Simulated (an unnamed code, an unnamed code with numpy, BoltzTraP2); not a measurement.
# Selenium: hole mobility, acoustic against temperature, fitted and tested on a withheld row

System: Selenium, 3 Se in the cell, space group P3_221. Cell as run: a = 4.355, b = 4.355, c = 4.949 Å, angles 90.0, 90.0, 120.0°, 3 atoms. From the study “What limits the mobility in Selenium”.

Method: DFT PBE, scalar-relativistic, plane waves, PAW (unnamed code). Settings shared by all rows: cutoff 420 eV. The relaxation-time mobilities include in-scattering, computed again from the inputs after a first pass without it. The continuum model cannot tell whether a carrier traps itself on a few atoms, as holes do in many halides and oxides. Two models stand side by side: the polaron model dresses the carrier and counts polar modes alone, while the relaxation-time model keeps the bare mass and adds acoustic and impurity scattering, so their mobilities need not agree. Hellwarth's formula also reads low where kT is well under the phonon energy, by about 3kT/2ħω. These are closed-form models on parabolic, isotropic bands, good for trends.

Models at n = N_ionised = 1e16 cm^-3; no intervalley or optical deformation scattering.

The table, with one value held back:

| temperature (K) | hole mobility, acoustic (cm²/Vs) |
| --- | --- |
| 100 | 1770 |
| 150 | 961 |
| 200 | 624 |
| 300 | ? |
| 400 | 221 |
| 500 | 158 |
| 700 | 95 |

Q: What hole mobility, acoustic should the row at temperature = 300 K hold? Fit a suitable law to the other rows.

**Law.** Phonon-limited mobilities often follow a power of the temperature over a limited range, a straight line of ln μ against ln T. Only rows from 200 K up are used. In symbols, ln μ = c0 + c1 ln T, with hole mobility, acoustic in cm²/Vs.

**Fit.** Least squares on 4 rows: the means are 6.01388 for ln T and 5.36272 for ln μ; the sums about the means are Sxx = 0.841449 and Sxy = -1.26371. So c1 = Sxy/Sxx = -1.5018 and c0 = 5.36272 − c1 × 6.01388 = 14.395.

| temperature (K) | ln T | ln μ | computed | fit | computed − fit |
| --- | --- | --- | --- | --- | --- |
| 200 | 5.2983 | 6.4362 | 624 | 625.2 | -1.2 |
| 400 | 5.9915 | 5.3982 | 221 | 220.7 | 0.3 |
| 500 | 6.2146 | 5.0626 | 158 | 157.9 | 0.1 |
| 700 | 6.5511 | 4.5539 | 95 | 95.3 | -0.3 |

The exponent is c1 = -1.5, so μ goes as T^-1.5 over this range. This recovers the T^(−3/2) law that the deformation-potential formula has built in.

**Prediction.** At temperature = 300 K, ln T = 5.7038, the fit gives ln μ = 5.8290, so the law predicts 340.0 cm²/Vs. The computed value is 340 cm²/Vs, within one unit of its last digit of the prediction. The row lies between fitted rows, so this is an interpolation.

Measured cost of this study's runs, whether or not they are used above (Se, 3 atoms), all on 2 threads of AMD EPYC 9R45 (Zen 5), shared host:

| program | run | level | k-mesh | cutoff | dense mesh | runs | wall time |
| --- | --- | --- | --- | --- | --- | --- | --- |
| unnamed code | SCF | PBE | 6×6×4 | 420 eV | – | 1 | 0.69 s |
| unnamed code | relaxation of atoms | PBE | 9×9×6 | 420 eV | – | 1 | 9 s |
| unnamed code | SCF, dense-mesh levels and bands, from a saved state | PBE | 9×9×6 | 420 eV | 18×18×12 | 1 | 11 s |
| unnamed code | SCF and states at listed k-points, from a saved state | PBE | 9×9×6 | 420 eV | – | 3 | 2.3 to 7.3 s each |
| BoltzTraP2 | BoltzTraP2 interpolation and integration | PBE | – | – | 18×18×12 | 1 | 2.8 s |
| unnamed code | relaxation of atoms and states at listed k-points | PBE | 6×6×4 | 420 eV | – | 6 | 2.3 to 5.6 s each |
| unnamed code | DFPT phonons | PBE | 9×9×6 | 420 eV | – | 1 | 95 s |
| unnamed code | SCF | PBE, spin-orbit | 9×9×6 | 420 eV | – | 1 | 10 s |
| unnamed code | SCF, dense-mesh levels and bands, from a saved state | PBE, spin-orbit | 9×9×6 | 420 eV | 18×18×10 | 1 | 64 s |
| unnamed code | SCF and states at listed k-points, from a saved state | PBE, spin-orbit | 9×9×6 | 420 eV | – | 3 | 15 to 41 s each |
| BoltzTraP2 | BoltzTraP2 interpolation and integration | PBE, spin-orbit | – | – | 18×18×10 | 1 | 2.9 s |

[Hosts, paths, dates, database ids (printed as entryN), source tags and the programs' standing remarks are cut or masked in the printed files.]
